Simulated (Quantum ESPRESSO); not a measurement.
# CaO (Lime): pressure coefficients of the zone-centre modes

How do the zone-centre modes of CaO (Lime) shift under hydrostatic pressure?

Method: DFT LDA, scalar-relativistic, plane waves, PseudoDojo norm-conserving pseudopotentials, in Quantum ESPRESSO 7.5.

## 1. The relaxed structure

Symmetry: Fm-3m, No. 225, cubic system. Conventional cell: a = 4.704 Å, b = 4.704 Å, c = 4.704 Å, α = 90.00°, β = 90.00°, γ = 90.00°. Ca has 6 O at 2.35 Å nearest. O has 6 Ca at 2.35 Å nearest. Farther neighbours and most contacts between anions are not listed.

This is the cell after its relaxation at this level of theory, not the database cell from which that began.

## 2. Runs at several pressures

At each target pressure cell and atoms are relaxed, then the response at Γ is solved (no LO-TO term, no sum rule). Modes are followed by their symmetry labels, the optical ones numbered from below. Cutoff 92 Ry, k mesh 8×8×8. The relaxations use a cutoff a fifth higher.

From the response at 20 GPa:

The log of the run:

```text
[banners, grids, parts of the stress and lines that vanish by symmetry left out]
Program PHONON v.7.5
     Reading xml data from directory:

[...]
Exchange-correlation= PW
                           (   1   4   0   0   0   0   0)
[...]
kinetic-energy cut-off    =      92.0000  Ry
     charge density cut-off    =     368.0000  Ry
     convergence threshold     =      1.0E-18
[...]
Exchange-correlation= PW
                           (   1   4   0   0   0   0   0)
[...]
q = (   0.0000000   0.0000000   0.0000000 )
     49 Sym.Ops. (with q -> -q+G )
     G cutoff =  680.3350  (  18643 G-vectors)     FFT grid: ( 40, 40, 40)
     number of k points=    29
[...]
Mode symmetry, O_h (m-3m)  point group:
[...]
Dielectric constant
[...]
End of electric fields calculation
          Dielectric constant in cartesian axis
          (       3.985957124      -0.000000000      -0.000000000 )
          (      -0.000000000       3.985957124       0.000000000 )
          (      -0.000000000       0.000000000       3.985957124 )
          Effective charges (d Force / dE) in cartesian axis without acoustic sum rule applied (asr)
           atom    1  Ca    Mean Z*:        2.44324
      Ex  (        2.44324       -0.00000       -0.00000 )
      Ey  (       -0.00000        2.44324        0.00000 )
      Ez  (       -0.00000        0.00000        2.44324 )
           atom    2  O     Mean Z*:       -2.44332
      Ex  (       -2.44332       -0.00000       -0.00000 )
      Ey  (       -0.00000       -2.44332       -0.00000 )
      Ez  (        0.00000        0.00000       -2.44332 )
          Effective charges Sum: Mean:       -0.00008
[...]
Effective charges (d Force / dE) in cartesian axis with asr applied:
           atom    1  Ca    Mean Z*:        2.44328
[...]
atom    2  O     Mean Z*:       -2.44328
[...]
Representation #   1 modes #   1   2   3
[...]
End of self-consistent calculation
     Convergence has been achieved
     Representation #   2 modes #   4   5   6
[...]
End of self-consistent calculation
     Convergence has been achieved
[...]
Dielectric constant in cartesian axis
          (       3.985957124      -0.000000000      -0.000000000 )
          (      -0.000000000       3.985957124       0.000000000 )
          (      -0.000000000       0.000000000       3.985957124 )
          Effective charges (d Force / dE) in cartesian axis without acoustic sum rule applied (asr)
           atom    1  Ca    Mean Z*:        2.44324
      Ex  (        2.44324       -0.00000       -0.00000 )
      Ey  (       -0.00000        2.44324        0.00000 )
      Ez  (       -0.00000        0.00000        2.44324 )
           atom    2  O     Mean Z*:       -2.44332
      Ex  (       -2.44332       -0.00000       -0.00000 )
      Ey  (       -0.00000       -2.44332       -0.00000 )
      Ez  (        0.00000        0.00000       -2.44332 )
          Effective charges Sum: Mean:       -0.00008
[...]
Effective charges (d Force / dE) in cartesian axis with asr applied:
           atom    1  Ca    Mean Z*:        2.44328
[...]
atom    2  O     Mean Z*:       -2.44328
[...]
q = (    0.000000000   0.000000000   0.000000000 )
[...]
freq (    1) =      -0.036716 [THz] =      -1.224715 [cm-1]
     freq (    2) =      -0.036716 [THz] =      -1.224715 [cm-1]
     freq (    3) =      -0.036716 [THz] =      -1.224715 [cm-1]
     freq (    4) =      11.333346 [THz] =     378.039734 [cm-1]
     freq (    5) =      11.333346 [THz] =     378.039734 [cm-1]
     freq (    6) =      11.333346 [THz] =     378.039734 [cm-1]
[...]
Mode symmetry, O_h (m-3m)  point group:
     freq (   1-   3) =         -1.2  [cm-1]   --> T_1u G_15  G_4- I
     freq (   4-   6) =        378.0  [cm-1]   --> T_1u G_15  G_4- I

   JOB DONE.
```

The run near 4.0 GPa is held back.

```tsv
pressure (GPa)	volume (Å³/atom)	T1u (cm⁻¹)
-4.00	13.453	266.16
0.00	13.012	290.88
4.00	12.639	?
8.00	12.317	331.21
12.00	12.032	348.25
16.00	11.779	363.77
20.00	11.550	378.04
```

## 3. The fit

With u = ln(V/V₀), counted from the first relaxed cell, a cubic through P(u) has the slope −B at u = 0, which gives B = 129 GPa. Polynomials ln ω = ln ω₀ − γ u + c u² + d u³ through the other rows give γ, and the pressure coefficient is dω/dP = γ ω₀ / B. The held-back run has u = -0.0291.

```tsv
mode	ω₀ (cm⁻¹)	γ	c	d	dω/dP (cm⁻¹/GPa)	secant from -4 to 8 GPa	predicted at 4.0 GPa
T1u	290.9	2.542	-3.48	-5.1	5.73	5.42	312.3
```

## 4. The run that was held back

The log of the run:

```text
[banners, grids, parts of the stress and lines that vanish by symmetry left out]
[banner, memory and clock lines left out]
Program PHONON v.7.5

[...]
Exchange-correlation= PW
                           (   1   4   0   0   0   0   0)
[...]
kinetic-energy cut-off    =      92.0000  Ry
     charge density cut-off    =     368.0000  Ry
     convergence threshold     =      1.0E-18
[...]
Exchange-correlation= PW
                           (   1   4   0   0   0   0   0)
[...]
q = (   0.0000000   0.0000000   0.0000000 )
     49 Sym.Ops. (with q -> -q+G )
     G cutoff =  722.4849  (  20179 G-vectors)     FFT grid: ( 40, 40, 40)
     number of k points=    29
[...]
Mode symmetry, O_h (m-3m)  point group:
[...]
Dielectric constant
[...]
End of electric fields calculation
          Dielectric constant in cartesian axis
          (       3.891486251       0.000000000       0.000000000 )
          (       0.000000000       3.891486251       0.000000000 )
          (       0.000000000       0.000000000       3.891486251 )
          Effective charges (d Force / dE) in cartesian axis without acoustic sum rule applied (asr)
           atom    1  Ca    Mean Z*:        2.39180
      Ex  (        2.39180       -0.00000        0.00000 )
      Ey  (       -0.00000        2.39180       -0.00000 )
      Ez  (        0.00000       -0.00000        2.39180 )
           atom    2  O     Mean Z*:       -2.39169
      Ex  (       -2.39169        0.00000        0.00000 )
      Ey  (        0.00000       -2.39169       -0.00000 )
      Ez  (        0.00000       -0.00000       -2.39169 )
[...]
Representation #   1 modes #   1   2   3
[...]
End of self-consistent calculation
     Convergence has been achieved
     Representation #   2 modes #   4   5   6
[...]
End of self-consistent calculation
     Convergence has been achieved
[...]
Dielectric constant in cartesian axis
          (       3.891486251       0.000000000       0.000000000 )
          (       0.000000000       3.891486251       0.000000000 )
          (       0.000000000       0.000000000       3.891486251 )
          Effective charges (d Force / dE) in cartesian axis without acoustic sum rule applied (asr)
           atom    1  Ca    Mean Z*:        2.39180
      Ex  (        2.39180       -0.00000        0.00000 )
      Ey  (       -0.00000        2.39180       -0.00000 )
      Ez  (        0.00000       -0.00000        2.39180 )
           atom    2  O     Mean Z*:       -2.39169
      Ex  (       -2.39169        0.00000        0.00000 )
      Ey  (        0.00000       -2.39169       -0.00000 )
      Ez  (        0.00000       -0.00000       -2.39169 )
          Effective charges Sum: Mean:        0.00011
[...]
Effective charges (d Force / dE) in cartesian axis with asr applied:
           atom    1  Ca    Mean Z*:        2.39175
[...]
atom    2  O     Mean Z*:       -2.39175
[...]
q = (    0.000000000   0.000000000   0.000000000 )
[...]
freq (    1) =      -0.040600 [THz] =      -1.354275 [cm-1]
     freq (    2) =      -0.040600 [THz] =      -1.354275 [cm-1]
     freq (    3) =      -0.040600 [THz] =      -1.354275 [cm-1]
     freq (    4) =       9.361283 [THz] =     312.258779 [cm-1]
     freq (    5) =       9.361283 [THz] =     312.258779 [cm-1]
     freq (    6) =       9.361283 [THz] =     312.258779 [cm-1]
[...]
Mode symmetry, O_h (m-3m)  point group:
     freq (   1-   3) =         -1.4  [cm-1]   --> T_1u G_15  G_4- I
     freq (   4-   6) =        312.3  [cm-1]   --> T_1u G_15  G_4- I
```

It gives 312.26 (T1u) cm⁻¹; the miss is 0.03 cm⁻¹.

## 5. Results

- pressure coefficient of T1u: 5.73 cm⁻¹/GPa
- bulk modulus: 129 GPa

**Reading.** The T1u mode of CaO (Lime) shifts by 5.7 cm⁻¹ a GPa at zero pressure. These are harmonic values at zero temperature for the structure held in this symmetry; a run at Γ can't show instabilities elsewhere in the zone, and a change of phase was not looked for.

Wall times in the study that this comes from, which may hold more runs than are used here (LDA, CaO, 2 atoms, k-mesh 8×8×8, cutoff 92 Ry), all on 4 MPI ranks of Arm Neoverse V2, shared host:

| program | run | runs | wall time |
| --- | --- | --- | --- |
| Quantum ESPRESSO's pw.x | SCF | 7 | 4.9 to 5.7 s each |
| Quantum ESPRESSO's ph.x | phonons by linear response | 7 | 65 to 66 s each |

Each time is that of one step. Some steps read the files of earlier runs, which need not all be listed here.

[Host names and launcher messages were left out of these logs when they were recorded.]

[Logs are printed without paths, hosts, clocks, repeated set-up lines and the standing remarks that a program may print on its own settings, such as how far it seeks lower states.]

[Hosts, paths, dates, database ids (printed as entryN), source tags and the programs' standing remarks are cut or masked in the printed files.]
